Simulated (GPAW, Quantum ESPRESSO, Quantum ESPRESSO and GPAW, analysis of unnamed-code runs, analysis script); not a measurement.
**Do two programs agree on Na_Al in AlN (P6_3mc)? (Quantum ESPRESSO and GPAW)**

Aim: the levels of Na_Al in AlN (P6_3mc) from two independent programs, on the same model: a cell of 72 host atoms with 1 Al taken out and 1 Na put in. One script applies the same correction to both.

Method: two programs on one cell, in Quantum ESPRESSO and GPAW.

### 1. The starting structure

The cell holds 72 atoms: 35 Al, 36 N and 1 Na. Cell: a = 9.345 Å, b = 9.345 Å, c = 9.978 Å, α = 90.0°, β = 90.0°, γ = 120.0°. It derives from AlN (space group P6_3mc). Nearest the centre at fractional (0.444, 0.556, 0.500): Na34 at 0.00 Å, N11 at 1.89 Å, N43 at 1.89 Å, N35 at 1.89 Å, N40 at 1.90 Å, Al9 at 3.08 Å, Al13 at 3.08 Å, Al41 at 3.08 Å.

Coordinates:

```
CELL_PARAMETERS angstrom
9.34497 0.00000 0.00000
-4.67248 8.09298 0.00000
0.00000 0.00000 9.97783
ATOMIC_POSITIONS crystal
Al 0.22222 0.11111 0.24956
Al 0.11111 0.22222 0.49956
N 0.22222 0.11111 0.44044
N 0.11111 0.22222 0.19044
Al 0.22222 0.11111 0.74956
Al 0.11111 0.22222 0.99956
N 0.22222 0.11111 0.94044
N 0.11111 0.22222 0.69044
Al 0.22222 0.44444 0.24956
Al 0.11111 0.55556 0.49956
N 0.22222 0.44444 0.44044
N 0.11111 0.55556 0.19044
Al 0.22222 0.44444 0.74956
Al 0.11111 0.55556 0.99956
N 0.22222 0.44444 0.94044
N 0.11111 0.55556 0.69044
Al 0.22222 0.77778 0.24956
Al 0.11111 0.88889 0.49956
N 0.22222 0.77778 0.44044
N 0.11111 0.88889 0.19044
Al 0.22222 0.77778 0.74956
Al 0.11111 0.88889 0.99956
N 0.22222 0.77778 0.94044
N 0.11111 0.88889 0.69044
Al 0.55556 0.11111 0.24956
Al 0.44444 0.22222 0.49956
N 0.55556 0.11111 0.44044
N 0.44444 0.22222 0.19044
Al 0.55556 0.11111 0.74956
Al 0.44444 0.22222 0.99956
N 0.55556 0.11111 0.94044
N 0.44444 0.22222 0.69044
Al 0.55556 0.44444 0.24956
Na 0.44444 0.55556 0.49956
N 0.55556 0.44444 0.44044
N 0.44444 0.55556 0.19044
Al 0.55556 0.44444 0.74956
Al 0.44444 0.55556 0.99956
N 0.55556 0.44444 0.94044
N 0.44444 0.55556 0.69044
Al 0.55556 0.77778 0.24956
Al 0.44444 0.88889 0.49956
N 0.55556 0.77778 0.44044
N 0.44444 0.88889 0.19044
Al 0.55556 0.77778 0.74956
Al 0.44444 0.88889 0.99956
N 0.55556 0.77778 0.94044
N 0.44444 0.88889 0.69044
Al 0.88889 0.11111 0.24956
Al 0.77778 0.22222 0.49956
N 0.88889 0.11111 0.44044
N 0.77778 0.22222 0.19044
Al 0.88889 0.11111 0.74956
Al 0.77778 0.22222 0.99956
N 0.88889 0.11111 0.94044
N 0.77778 0.22222 0.69044
Al 0.88889 0.44444 0.24956
Al 0.77778 0.55556 0.49956
N 0.88889 0.44444 0.44044
N 0.77778 0.55556 0.19044
Al 0.88889 0.44444 0.74956
Al 0.77778 0.55556 0.99956
N 0.88889 0.44444 0.94044
N 0.77778 0.55556 0.69044
Al 0.88889 0.77778 0.24956
Al 0.77778 0.88889 0.49956
N 0.88889 0.77778 0.44044
N 0.77778 0.88889 0.19044
Al 0.88889 0.77778 0.74956
Al 0.77778 0.88889 0.99956
N 0.88889 0.77778 0.94044
N 0.77778 0.88889 0.69044
```

Known beforehand: the electronic dielectric constant, (4.51, 4.51, 4.73) along x, y and z, and the static one, (8.19, 8.19, 9.69) along x, y and z, from a response run on this crystal (DFPT, PBEsol, ph.x of Quantum ESPRESSO) at that run's own cell.

The cell's shortest repeat is 9.3 Å.

### 2. Quantum ESPRESSO: the charge states

Each charge needs its own total energy at its own relaxed structure. The first state starts from small random displacements of the atoms near the defect, and the others from the structure of a charge already relaxed. A uniform background keeps charged cells neutral.

Method: Quantum ESPRESSO plane-wave DFT, PBEsol, GBRV 1.5 PBEsol potentials. One state in full; the table below says how the others differ.

Contents of pw.in:

```
&CONTROL
  calculation = 'relax'
  prefix = 'pwscf'
  outdir = './tmp'
  pseudo_dir = './pseudo'
  tprnfor = .true.
  disk_io = 'low'
  nstep = 70
  forc_conv_thr = 0.00097
  etot_conv_thr = 0.0001
/
&SYSTEM
  ibrav = 0
  nat = 72
  ntyp = 3
  ecutwfc = 40
  ecutrho = 324
  nbnd = 152
  occupations = 'fixed'
  tot_charge = -2
  nosym = .true.
/
&ELECTRONS
  conv_thr = 7d-08
  electron_maxstep = 100
  mixing_beta = 0.5
/
&IONS
  ion_dynamics = 'bfgs'
/
ATOMIC_SPECIES
Al    26.9815 al_pbesol_v1.uspp.F.UPF
N     14.0070 n_pbesol_v1.2.uspp.F.UPF
Na    22.9898 na_pbesol_v1.5.uspp.F.UPF
CELL_PARAMETERS angstrom
   9.3449669907   -0.0000000009    0.0000000000
  -4.6724836458    8.0929788935    0.0000000000
   0.0000000000    0.0000000000    9.9778323650
ATOMIC_POSITIONS crystal
Al     0.2222222234    0.1111111100    0.2495607639
Al     0.1061461249    0.2179805929    0.4970749268
[... 7 atom lines left out ...]
Al     0.1097761105    0.5501802125    0.4974400725
N      0.2201311576    0.4395502198    0.4434792385
[... 1 atom line left out ...]
Al     0.2196916267    0.4420055287    0.7451234191
[... 12 atom lines left out ...]
Al     0.4424675023    0.2259416008    0.5013210508
[... 6 atom lines left out ...]
Al     0.5500337872    0.4439894907    0.2489375433
Na     0.4421523142    0.5498896510    0.5014934229
N      0.5585277635    0.4504904646    0.4394093435
N      0.4401938770    0.5573093079    0.1902765447
Al     0.5597451562    0.4451224508    0.7461252249
[... 2 atom lines left out ...]
N      0.4449100607    0.5547374667    0.6855402723
Al     0.5608231584    0.7789557508    0.2517962941
[... 1 atom line left out ...]
N      0.5522255926    0.7803700365    0.4418242765
[... 28 atom lines left out ...]
N      0.7777777767    0.8888888900    0.6904392361
K_POINTS crystal
1
0.25 0.25 0.25 1.0
```

Contents of pp_potential.in:

```
&INPUTPP
  prefix = 'pwscf'
  outdir = './tmp'
  filplot = 'potential.dat'
  plot_num = 11
/
&PLOT
  nfile = 1
  filepp(1) = 'potential.dat'
  iflag = 3
  output_format = 6
  fileout = 'potential.cube'
/
```

On the command line:

```bash
> OMP_NUM_THREADS=1 mpirun -n 4 pw.x -in pw.in > pw.out
> OMP_NUM_THREADS=1 mpirun -n 4 pp.x -in pp_potential.in > pp_potential.out
```

Log:

```text
[shortened: banners, details of potentials and solvers, and blank lines are left out]
     one sub-group per band group will be used
     scalapack distributed-memory algorithm (size of sub-group:  2*  2 procs)
     bravais-lattice index     =            0
     lattice parameter (alat)  =      17.6594  a.u.
     unit-cell volume          =    5092.3587 (a.u.)^3
     number of atoms/cell      =           72
     number of atomic types    =            3
     number of electrons       =       296.00
     number of Kohn-Sham states=          152
     kinetic-energy cutoff     =      40.0000  Ry
     charge density cutoff     =     324.0000  Ry
     scf convergence threshold =      7.0E-08
     mixing beta               =       0.5000
     number of iterations used =            8  plain     mixing
     energy convergence thresh.=      1.0E-04
     force convergence thresh. =      9.7E-04
     Exchange-correlation= SLA  PW   PSX  PSC
                           (   1   4  10   8   0   0   0)
[...]
total energy              =   -1057.90098639 Ry
     estimated scf accuracy    <          5.0E-09 Ry
     iteration #  6     ecut=    40.00 Ry     beta= 0.50
[...]
k = 0.2500 0.4330 0.2341 ( 21770 PWs)   bands (ev):
   -40.6041 -12.8143 -12.8128 -12.8074  -8.0397  -7.7500  -7.6318  -7.5403
[...]
highest occupied, lowest unoccupied level (ev):     7.7683   12.0186
!    total energy              =   -1057.90098639 Ry
     estimated scf accuracy    <          5.4E-10 Ry
[...]
convergence has been achieved in   6 iterations
     Forces acting on atoms (cartesian axes, Ry/au):
     atom    1 type  1   force =     0.00002027   -0.00009803   -0.00026121
[...]
Total force =     0.003659     Total SCF correction =     0.000048
[...]
bfgs converged in  14 scf cycles and  13 bfgs steps
[...]
End of BFGS Geometry Optimization
     Final energy             =   -1057.9009863877 Ry
[...]
ATOMIC_POSITIONS (crystal)
Al               0.2224284595        0.1116413754        0.2504555769
[...]
JOB DONE.
```

Wall time 9 min (4 MPI ranks of Arm Neoverse V2, shared host); peak memory 1.8 GiB.

The runs, on 4 MPI ranks of Arm Neoverse V2, shared host:

```csv
charge,moment held (μB),k-points,occupations,outcome,force calls,largest force component (eV/Å),time
−2,no spin,"one point at (¼, ¼, ¼)",fixed,converged,14,0.023,9 min
0,no spin,"one point at (¼, ¼, ¼)",fixed,not converged,-,-,5.7 min
0,no spin,"one point at (¼, ¼, ¼)",0.01 eV wide,converged,13,0.015,13 min
−1,1,"one point at (¼, ¼, ¼)",fixed,not converged,-,-,10 min
−1,1,"one point at (¼, ¼, ¼)",0.01 eV wide,converged,12,0.022,20 min
0,2,"one point at (¼, ¼, ¼)",fixed,converged,6,0.025,9.3 min
```

### 3. GPAW: the charge states

Each charge needs its own total energy at its own relaxed structure. GPAW starts from the structures that Quantum ESPRESSO relaxed in the same cell. A uniform background keeps charged cells neutral.

Method: GPAW plane-wave PAW DFT, PBEsol. One state in full; the table below says how the others differ.

Contents of run.py:

```python
import numpy as np
from ase.io import read, write
from ase.parallel import parprint, world
from gpaw import GPAW, PW
from gpaw import setup_paths
from ase.optimize import BFGS

setup_paths.insert(0, '.')
atoms = read('POSCAR')
calc = GPAW(mode=PW(550),
            xc='PBEsol',
            kpts=[[0.25, 0.25, 0.25]],
            charge=-2,
            occupations={'name': 'fermi-dirac', 'width': 0.001},
            nbands=155,
            convergence={'density': 1e-05, 'forces': 0.001},
            maxiter=150,
            symmetry='off',
            txt='gpaw.txt')
atoms.calc = calc
opt = BFGS(atoms, trajectory='relax.traj', logfile='-')
done = opt.run(fmax=0.025, steps=80)
parprint('Converged:', done)
energy = atoms.get_potential_energy()
forces = atoms.get_forces()
parprint(f'Energy: {energy:.6f} eV, largest force {np.linalg.norm(forces, axis=1).max():.4f} eV/A')
calc.write('gs.gpw')
write('final.xyz', atoms)
for s in range(calc.get_number_of_spins()):
    parprint('Levels (eV), spin', s, calc.get_eigenvalues(kpt=0, spin=s)[-16:].round(3))
field = calc.get_electrostatic_potential()
if world.rank == 0:
    np.save('potential.npy', field)
field = calc.get_pseudo_density()
if world.rank == 0:
    np.save('density.npy', field)
```

Contents of POSCAR:

```
Al N  Al N  Al N  Al N  Al N  Al N  Al N  Al N  Al Na N  Al N  Al N  Al N  Al N  Al N  Al N  Al N  Al N  Al N 
 1.0000000000000000
     9.3449669903622752   -0.0000000007526565    0.0000000000000000
    -4.6724836453524281    8.0929788937138198    0.0000000000000000
    -0.0000000000000000   -0.0000000000000000    9.9778323648025804
 Al  N   Al  N   Al  N   Al  N   Al  N   Al  N   Al  N   Al  N   Al  Na  N   Al  N   Al  N   Al  N   Al  N   Al  N   Al  N   Al  N   Al  N   Al  N  
   2   2   2   2   2   2   2   2   2   2   2   2   2   2   2   2   1   1   2   2   2   2   2   2   2   2   2   2   2   2   2   2   2   2   2   2   2
Direct
  0.2224284594865785  0.1116413753712116  0.2504555769300816
  0.1106373284918349  0.2243820516020993  0.4983471973819439
[... 6 atom lines left out ...]
  0.2208359160925680  0.4437950718462442  0.2491930856043405
[... 1 atom line left out ...]
  0.1928856860456014  0.4299869950973714  0.4303600545547964
[... 1 atom line left out ...]
  0.2227901749419023  0.4447974767886446  0.7525088624729956
[... 19 atom lines left out ...]
  0.5561335572604293  0.4438447809242880  0.2492965656360326
  0.4437779184929352  0.5557172645928915  0.5010113484995476
  0.5690765484613598  0.4308118301140869  0.4306150895663088
[... 1 atom line left out ...]
  0.5551921714210111  0.4448569028052833  0.7523823792828249
[... 2 atom lines left out ...]
  0.4444784523946972  0.5554150479165323  0.7211437968607820
  0.5559235670377557  0.7788990409576843  0.2492816852505067
[... 1 atom line left out ...]
  0.5696859239217039  0.8065702503073411  0.4304626506580947
[... 1 atom line left out ...]
  0.5551720061398980  0.7771476629547188  0.7524128204938962
[... 12 atom lines left out ...]
  0.7752175285333098  0.5529541002728444  0.4983668807079326
[... 13 atom lines left out ...]
  0.7777949097217168  0.8886847608965558  0.6909829091390820
```

On the command line:

```bash
> gpaw-setup -f PBEsol Al N Na
> OMP_NUM_THREADS=1 mpirun -n 4 gpaw python run.py > stdout
```

Log:

```text
[shortened: banners, details of potentials and solvers, and blank lines are left out]
Input parameters:
  mode=PW(ecut=550.0),
  charge=-2,
  convergence={'density': 1e-05, 'forces': 0.001},
  kpts=KPoints(kpts=array([[0.25, 0.25, 0.25]])),
  maxiter=150,
  nbands=155,
  occupations=Occupations(name='fermi-dirac', width=0.001),
  symmetry=Symmetry(point_group=False, time_reversal=False),
  xc=XC(name='PBEsol')
Atoms  # Å, Bohr magnetons
|    | symbol |         x |        y |        z |    initial magnetic moments |
|  0 |     Al |  1.556944 | 0.903511 | 2.499004 | ( 0.0000,  0.0000,  0.0000) |
[...]
Unit cell  # Å
| periodic |         x |         y |        z |  lengths |     angles |
|      yes |  9.344967 | -0.000000 | 0.000000 | 9.344967 |  90.000000 |
|      yes | -4.672484 |  8.092979 | 0.000000 | 9.344967 |  90.000000 |
|      yes | -0.000000 | -0.000000 | 9.977832 | 9.977832 | 120.000001 |
Number of symmetries: 1
[...]
Free energy:    -528.572869
  Extrapolated:   -528.572869
[...]
Fermi level: 6.943
[...]
| band index |      eig [eV] | occ [0-2] |
[...]
Gap: 4.234 eV
[...]
Forces  # eV/Ang
|        x |        y |        z |
[...]
SCF iterations
|iter     | |      energy | eigst |  dens |force |
[...]
Converged in 7 steps
[...]
Energy contributions relative to reference atoms: (reference = -288197.376191)
Energy contributions:
  Kinetic:         640.591278
  Coulomb:        -506.666781
  Zero:             -1.889725
  External:          0.000000
  Xc:             -660.607782
  Entropy:          -0.000000
[...]
Free energy:    -528.573011
  Extrapolated:   -528.573011
[...]
Fermi level: 6.943
[...]
| band index |      eig [eV] | occ [0-2] |
|          0 |       -13.687 |     2.000 |
[...]
Gap: 4.235 eV
[...]
Forces  # eV/Ang
|        x |        y |        z |
| -0.00072 |  0.00163 | -0.00141 |  # Al   0
[key lines of the parts left out:]
dipole moment: (-4.606715, -8.209647, 139.703672)  # |e|*Ang
```

The runs, on 4 MPI ranks of Arm Neoverse V2, shared host:

```csv
charge,moment held (μB),k-points,occupations,outcome,force calls,largest force component (eV/Å)
−2,no spin,"one point at (¼, ¼, ¼)",0.001 eV wide,converged,7,0.019
0,no spin,"one point at (¼, ¼, ¼)",0.01 eV wide,converged,3,0.023
−1,1,"one point at (¼, ¼, ¼)",0.01 eV wide,converged,3,0.018
0,2,"one point at (¼, ¼, ¼)",0.001 eV wide,converged,3,0.016
```

### 4. Corrections

A charged cell interacts with its periodic copies and the background. The energy of a point charge, screened by the host's static dielectric constant, removes the leading part. The potential at far atoms (Gaussian weight of 0.7 Å), less the host's and less the model's, gives a shift, which enters times the charge. Each program has its own host run, band edges and elemental references.

Quantum ESPRESSO, by state, in eV:

```csv
charge,moment (μB),"energy over the host, electrons at the valence top",point-charge term,shift at far sites,its spread,correction
−2,0,-1195.62,1.044,-0.041,0.049,1.125
0,0,-1196.44,0.000,-0.124,0.029,0.000
−1,1,-1196.27,0.261,-0.074,0.031,0.335
0,2,-1196.75,0.000,-0.118,0.032,0.000
```

GPAW, by state, in eV:

```csv
charge,moment (μB),"energy over the host, electrons at the valence top",point-charge term,shift at far sites,its spread,correction
−2,0,11.044,1.044,-0.092,0.052,1.228
0,0,10.313,0.000,-0.175,0.032,0.000
−1,1,10.436,0.261,-0.125,0.034,0.386
0,2,10.014,0.000,-0.168,0.033,0.000
```

### 5. Side by side

Gap and levels in eV, each from its own valence top; in brackets without the correction:

```csv
program,gap,(0/−1),(−1/−2)
Quantum ESPRESSO,4.075,0.809 (0.474),1.445 (0.655)
GPAW,4.046,0.808 (0.422),1.449 (0.607)
```

Formation energies in eV, Fermi level at the valence top, the exchanged atoms taken from or given to their elements:

```csv
charge,Quantum ESPRESSO,GPAW,difference
0,7.353,7.336,-0.017
−1,8.162,8.144,-0.018
−2,9.606,9.593,-0.013
```

### 6. Results

```yaml
difference_in_the_gap: 0.029 eV
largest_difference_in_a_level: 0.004 eV
largest_difference_in_a_formation_energy: 0.018 eV
```

The corrected levels differ by at most 0.004 eV, the gaps by 0.029 eV and the formation energies by 0.018 eV. Quantum ESPRESSO gives (0/−1) at 0.81 and (−1/−2) at 1.44 eV above the valence top, in a gap of 4.08 eV (charges −2 to 0 were run). GPAW gives (0/−1) at 0.81 and (−1/−2) at 1.45 eV above the valence top, in a gap of 4.05 eV (charges −2 to 0 were run). From the first structures the second relaxations gained at most 0.002 eV. The remarks that follow take the numbers of Quantum ESPRESSO. At this k-point the host supercell misses the unit cell's energy on a dense mesh by 0.016 eV an atom, so the levels may move on a mesh. Under N-rich conditions the lowest formation energy of the charges run is negative for Fermi levels from 3.31 to 4.08 eV. The foreign element is taken from its own standard phase; compounds that it forms with the host's elements would lower its chemical potential, for oxides and fluorides by several eV, and raise these energies as much. Where the chemical potentials rest on the N2 molecule, as in the limit rich in that element, it is taken at 0 K, with no correction of the binding and no zero-point energy. Core time for the states listed: 4.5 h with Quantum ESPRESSO, the first from displaced ideal sites and the others chained to it, on shared hosts. Agreement tests the programs, not the model: both share the functional, the cell, the sampling and the correction. Limits: one k-point off the zone centre stands for the whole zone; PBEsol makes the gap too small and tends to spread out bound carriers.

[Logs are printed without paths, hosts, clocks, repeated set-up lines and the standing remarks that a program may print on its own settings, such as how far it seeks lower states.]

[Hosts, paths, dates, database ids (printed as entryN), source tags and the programs' standing remarks are cut or masked in the printed files.]

[Where a table of states has a column of steps, it counts the stored structures, which are thinned; the runs took as many ionic steps or more.]

[For some hosts the program warned that the k-mesh of the response run may be too coarse for force constants and the static dielectric constant; such warnings are not shown here.]

[This study's Quantum ESPRESSO runs used version 7.5.]
